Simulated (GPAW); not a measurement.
# How little is enough? Convergence of the optics of BN (Qingsongite)

Which mesh, basis and number of bands does the spectrum of BN (Qingsongite) need?

Method: DFT, PBE, plane-wave PAW (GPAW data sets), scalar-relativistic, RPA, optical limit, in GPAW 26.7.0.

This is a report of a sequence of runs, with most program output left out.

## 1. Starting point

The structure is cubic, space group F-43m (No. 216). Conventional cell: a = 3.615 Å, b = 3.615 Å, c = 3.615 Å, α = 90.00°, β = 90.00°, γ = 90.00°. Nearest to N lie 4 B at 1.57 Å. Nearest to B lie 4 N at 1.57 Å. Farther neighbours and most contacts between anions are not listed.

## 2. Ground state

First the ground state: is it a metal or has it a gap?

Contents of gs.py:

```python
from ase import Atoms
from ase.dft.bandgap import bandgap
from gpaw import GPAW, PW, FermiDirac

atoms = Atoms(['N', 'B'],
              cell=[[0.000000000000, 1.807500000000, 1.807500000000],
                    [1.807500000000, 0.000000000000, 1.807500000000],
                    [1.807500000000, 1.807500000000, 0.000000000000]],
              scaled_positions=[[0.750000000000, 0.750000000000, 0.750000000000],
                                [0.000000000000, 0.000000000000, 0.000000000000]],
              pbc=[True, True, True])
atoms.calc = GPAW(mode=PW(500), xc='PBE', kpts={'size': (11, 11, 11), 'gamma': True},
                  occupations=FermiDirac(0.05), maxiter=150, txt='gs.txt')
print('energy (eV)', atoms.get_potential_energy())
print('Fermi level (eV)', atoms.calc.get_fermi_level())
print('valence electrons', atoms.calc.get_number_of_electrons())
print('gap (eV)', bandgap(atoms.calc, output=None)[0])
print('direct gap (eV)', bandgap(atoms.calc, direct=True, output=None)[0])
atoms.calc.write('gs.gpw')
```

Launch:

```sh
$ OMP_NUM_THREADS=1 python gs.py
```

Run time: 3.6 s. Hardware: 1 thread of Arm Neoverse V2, shared host; peak memory 0.12 GiB.

There is a gap, 4.51 eV on this mesh (points off the mesh can give less), so no carriers' term is needed.

## 3. Bands for the response

The response needs many more empty bands than the density does.

Contents of nscf.py:

```python
from ase.dft.bandgap import bandgap
from gpaw import GPAW, FermiDirac

calc = GPAW('gs.gpw').fixed_density(kpts={'size': (16, 16, 16), 'gamma': True}, nbands=23, convergence={'bands': 17},
                                    occupations=FermiDirac(0.001), txt='nscf.txt')
print('gap (eV)', bandgap(calc, output=None)[0])
print('direct gap (eV)', bandgap(calc, direct=True, output=None)[0])
print('top band over the Fermi level (eV)', min(calc.get_eigenvalues(kpt=k)[16] for k in range(len(calc.get_ibz_k_points()))) - calc.get_fermi_level())
calc.write('full.gpw', mode='all')
```

Launch:

```sh
$ OMP_NUM_THREADS=1 python nscf.py
```

It took 13 s on 1 thread; peak memory 0.15 GiB.

## 4. Dielectric function, RPA

Local fields let the induced charge screen the field inside the cell, which as a rule lowers ε, most along directions where the density is uneven.

Contents of df.py:

```python
from gpaw.response.df import DielectricFunction

df = DielectricFunction('full.gpw', frequencies={'type': 'nonlinear', 'domega0': 0.03, 'omega2': 8},
                        ecut=60,
                        eta=0.15,
                        nbands=17,
                        txt='df.txt')
for direction in ['x']:
    df.get_dielectric_function(xc='RPA', direction=direction, filename=f'df_{direction}.csv')
```

Launch:

```sh
$ OMP_NUM_THREADS=1 python df.py
```

The job ended after 2.9 s (1 thread; peak memory 0.2 GiB).

Values under the direct gap are tails of Lorentzian lines. The Im ε, E ∥ x by photon energy; read off at these points:

```csv
photon energy (eV),"Im ε, E ∥ x"
0.00,0
0.50,0.00339
1.00,0.00685
1.50,0.0105
2.00,0.0143
2.50,0.0186
3.00,0.0233
3.50,0.0287
4.00,0.0349
4.50,0.0425
5.00,0.0517
5.50,0.0633
6.00,0.0785
6.50,0.0993
7.00,0.129
7.50,0.177
8.00,0.266
8.50,0.511
9.00,2.04
9.50,4.37
10.00,6.96
10.50,7.69
11.00,8.81
11.50,11.2
12.00,14.2
12.50,11.5
13.00,8.32
13.50,6.29
14.00,5.33
14.50,7.02
14.59,7.20
```

The most distinct maxima of the Im ε, E ∥ x lie at 11.94 and 14.59 eV, the highest at 11.9 eV. 

## 5. K-mesh of the sum at mesh points

A plain sum over mesh points converges slowly, because sharp features of the joint density of states are sampled at few places.

df.py: that of step 4 with these lines changed.

```diff
@@ -5,3 +5,3 @@
                         eta=0.15,
-                        nbands=17,
+                        nbands=14,
                         txt='df.txt')
```

Each run of this series follows a band step on its own mesh, and only the first axis is run.

```csv
k-mesh of the sum at mesh points,"electronic dielectric constant ε∞, mean over x, y and z (by symmetry where fewer were run)",against the last (%),curve against the last (%),time,memory (GiB)
7×7×7,4.569,+0.81,19.9,4 s,0.19
8×8×8,4.543,+0.25,21.0,4.7 s,0.19
11×11×11,4.528,-0.08,13.4,6.9 s,0.19
16×16×16,4.532,+0.00,0.0,16 s,0.2
```

The curve's departure is the area between Im ε of a run and of the last, over the area under the last, as far as both reach. Times are for 1 thread of Arm Neoverse V2, shared host, the bands' step included.

The Im ε has structure finer than the step of the table below, so its rows give means over 0.5 eV, whole bins alone (the curve runs from 0 to 15.0 eV). Peaks (eV: height): 7×7×7 10.52: 13.0, 11.25: 12.1, 11.94: 17.9, 13.17: 7.75; 11×11×11 11.87: 14.5, 13.34: 10.1; 16×16×16 11.94: 14.5, 14.59: 7.20.

The runs together. The Im ε by photon energy; means over each step:

```csv
photon energy (eV),7×7×7,11×11×11,16×16×16
0.5,0.00349,0.00339,0.00339
1.0,0.00706,0.00686,0.00685
1.5,0.0108,0.0105,0.0105
2.0,0.0148,0.0144,0.0143
2.5,0.0192,0.0186,0.0186
3.0,0.0241,0.0233,0.0233
3.5,0.0297,0.0287,0.0287
4.0,0.0363,0.0350,0.0350
4.5,0.0443,0.0426,0.0425
5.0,0.0541,0.0518,0.0518
5.5,0.0665,0.0635,0.0635
6.0,0.0831,0.0789,0.0788
6.5,0.106,0.0999,0.0997
7.0,0.140,0.131,0.130
7.5,0.196,0.180,0.179
8.0,0.310,0.273,0.271
8.5,0.818,0.577,0.562
9.0,2.03,1.97,1.97
9.5,5.50,4.70,4.34
10.0,7.30,6.15,6.74
10.5,10.3,7.85,7.86
11.0,8.40,9.70,9.18
11.5,11.5,11.5,11.7
12.0,13.9,13.0,13.9
12.5,7.30,11.1,11.6
13.0,6.52,9.10,8.36
13.5,5.31,9.09,6.19
14.0,5.50,4.98,5.56
14.5,6.69,4.63,7.00
```

Even the cheapest run, 7×7×7, lies within 1 % of the last. The curve still moves by 13 % between the last two runs.

## 6. Number of bands

Each empty band adds transitions at higher energy and a little to the static response.

df.py: that of step 5 with these lines changed.

```diff
@@ -5,3 +5,3 @@
                         eta=0.15,
-                        nbands=14,
+                        nbands=6,
                         txt='df.txt')
```

The other runs of the series differ from it in this setting alone.

```csv
number of bands,"electronic dielectric constant ε∞, mean over x, y and z (by symmetry where fewer were run)",against the last (%),time,memory (GiB)
6 bands,3.781,-16.57,16 s,0.19
8 bands,4.384,-3.25,16 s,0.19
12 bands,4.521,-0.23,16 s,0.2
17 bands,4.532,+0.00,16 s,0.2
```

Times are for 1 thread of Arm Neoverse V2, shared host, the bands' step included.

The runs together. The Im ε by photon energy; read off at these points:

```csv
photon energy (eV),6 bands,12 bands,17 bands
0.00,0,0,0
0.25,0.00147,0.00169,0.00169
0.50,0.00294,0.00339,0.00339
0.75,0.00444,0.00511,0.00510
1.00,0.00596,0.00685,0.00685
1.25,0.00751,0.00864,0.00863
1.50,0.00911,0.0105,0.0105
1.75,0.0108,0.0124,0.0124
2.00,0.0125,0.0143,0.0143
2.25,0.0143,0.0164,0.0164
2.50,0.0162,0.0186,0.0186
2.75,0.0182,0.0209,0.0208
3.00,0.0203,0.0233,0.0233
3.25,0.0226,0.0259,0.0259
3.50,0.0251,0.0287,0.0287
3.75,0.0277,0.0317,0.0317
4.00,0.0306,0.0350,0.0349
4.25,0.0338,0.0385,0.0385
4.50,0.0373,0.0425,0.0425
4.75,0.0412,0.0468,0.0468
5.00,0.0455,0.0517,0.0517
5.25,0.0504,0.0571,0.0571
5.50,0.0560,0.0633,0.0633
5.75,0.0623,0.0704,0.0704
6.00,0.0697,0.0785,0.0785
6.25,0.0782,0.0880,0.0880
6.50,0.0884,0.0993,0.0993
6.75,0.101,0.113,0.113
7.00,0.116,0.129,0.129
7.25,0.135,0.150,0.150
7.50,0.159,0.177,0.177
7.75,0.192,0.213,0.214
8.00,0.240,0.265,0.266
8.25,0.316,0.348,0.349
8.50,0.462,0.510,0.511
8.75,0.887,0.981,0.984
9.00,1.83,2.03,2.04
9.25,2.63,2.81,2.82
9.50,3.99,4.36,4.37
9.75,5.19,5.57,5.59
10.00,6.62,6.94,6.96
10.25,6.87,7.47,7.49
10.50,7.08,7.67,7.69
10.75,7.79,8.51,8.53
11.00,7.84,8.79,8.81
11.25,10.3,11.0,11.0
11.50,10.3,11.1,11.2
```

From 12 bands on, the result stays within 1 % of the last run, at 98 % of its time.

## 7. Local-field cutoff

This series holds local fields. The dielectric matrix grows with this cutoff, and its cost grows faster.

Contents of df.py:

```python
from gpaw.response.df import DielectricFunction

df = DielectricFunction('full.gpw', frequencies={'type': 'nonlinear', 'domega0': 0.03, 'omega2': 8},
                        ecut=10,
                        eta=0.15,
                        nbands=17,
                        txt='df.txt')
for direction in ['x']:
    df.get_dielectric_function(xc='RPA', direction=direction, filename=f'df_{direction}.csv')
```

The other runs of the series differ from it in this setting alone.

```csv
local-field cutoff,"electronic dielectric constant ε∞, mean over x, y and z (by symmetry where fewer were run)",against the last (%),main peak (eV),curve against the last (%),time,memory (GiB)
10 eV,4.722,+7.77,11.90,16.3,16 s,0.19
20 eV,4.722,+7.77,11.90,16.3,16 s,0.19
40 eV,4.545,+3.72,11.91,9.3,16 s,0.2
60 eV,4.532,+3.42,11.91,9.6,16 s,0.2
100 eV,4.477,+2.16,11.94,5.9,17 s,0.21
150 eV,4.382,+0.00,11.98,0.0,17 s,0.27
```

Times are for 1 thread of Arm Neoverse V2, shared host, the bands' step included.

The runs together. The Im ε by photon energy; read off at these points:

```csv
photon energy (eV),10 eV,60 eV,150 eV
0.00,0,0,0
0.50,0.00365,0.00339,0.00313
1.00,0.00737,0.00685,0.00632
1.50,0.0113,0.0105,0.00966
2.00,0.0154,0.0143,0.0132
2.50,0.0200,0.0186,0.0171
3.00,0.0251,0.0233,0.0214
3.50,0.0309,0.0287,0.0263
4.00,0.0378,0.0349,0.0321
4.50,0.0459,0.0425,0.0389
5.00,0.0559,0.0517,0.0472
5.50,0.0686,0.0633,0.0576
6.00,0.0853,0.0785,0.0712
6.50,0.108,0.0993,0.0897
7.00,0.141,0.129,0.116
7.50,0.194,0.177,0.158
8.00,0.293,0.266,0.236
8.50,0.570,0.511,0.450
9.00,2.30,2.04,1.78
9.50,4.92,4.37,3.71
10.00,7.73,6.96,5.87
10.50,8.48,7.69,6.53
11.00,9.72,8.81,7.39
11.50,12.3,11.2,9.56
11.87,15.8,14.4,12.8
12.00,15.5,14.2,13.2
12.50,12.1,11.5,11.7
13.00,8.64,8.32,8.67
13.50,6.38,6.29,6.58
14.00,5.70,5.33,5.24
14.50,7.40,7.02,7.14
14.59,7.60,7.20,7.45
14.68,7.52,7.16,7.63
```

The last two runs still differ by 2.2 %, so the local-field cutoff isn't converged to 1 % within this series. The curve still moves by 6 % between the last two runs. The first 2 runs hold no local fields at all, since the cutoff lies under the shortest reciprocal vector.

## 8. Outcome

```json
{"k-mesh of the sum at mesh points": "7×7×7 (4.569, 4 s)", "number of bands": "12 bands (4.521, 16 s)", "local-field cutoff": "not converged (4.382, 17 s)"}
```

What this shows: Settings that hold the static response within 1 %: number of bands: 12 bands; k-mesh of the sum at mesh points: 7×7×7. Not converged here: local-field cutoff. The static response is most sensitive to the number of bands, where the cheapest run is off by 16.6 %. Converging each setting alone doesn't prove that they hold together. Convergence concerns the numerics only. Excitons and phonon-assisted transitions are missing; PBE gaps are as a rule too small, which pulls the onset down and ε∞ up. The sum runs over mesh points, so small or evenly spaced maxima can still be ripples of the mesh.

[Machine, clock and banner lines and Python warnings are left out of the logs.]

[Logs are printed without paths, hosts, clocks, repeated set-up lines and the standing remarks that a program may print on its own settings, such as how far it seeks lower states.]

[Hosts, paths, dates, database ids (printed as entryN), source tags and the programs' standing remarks are cut or masked in the printed files.]
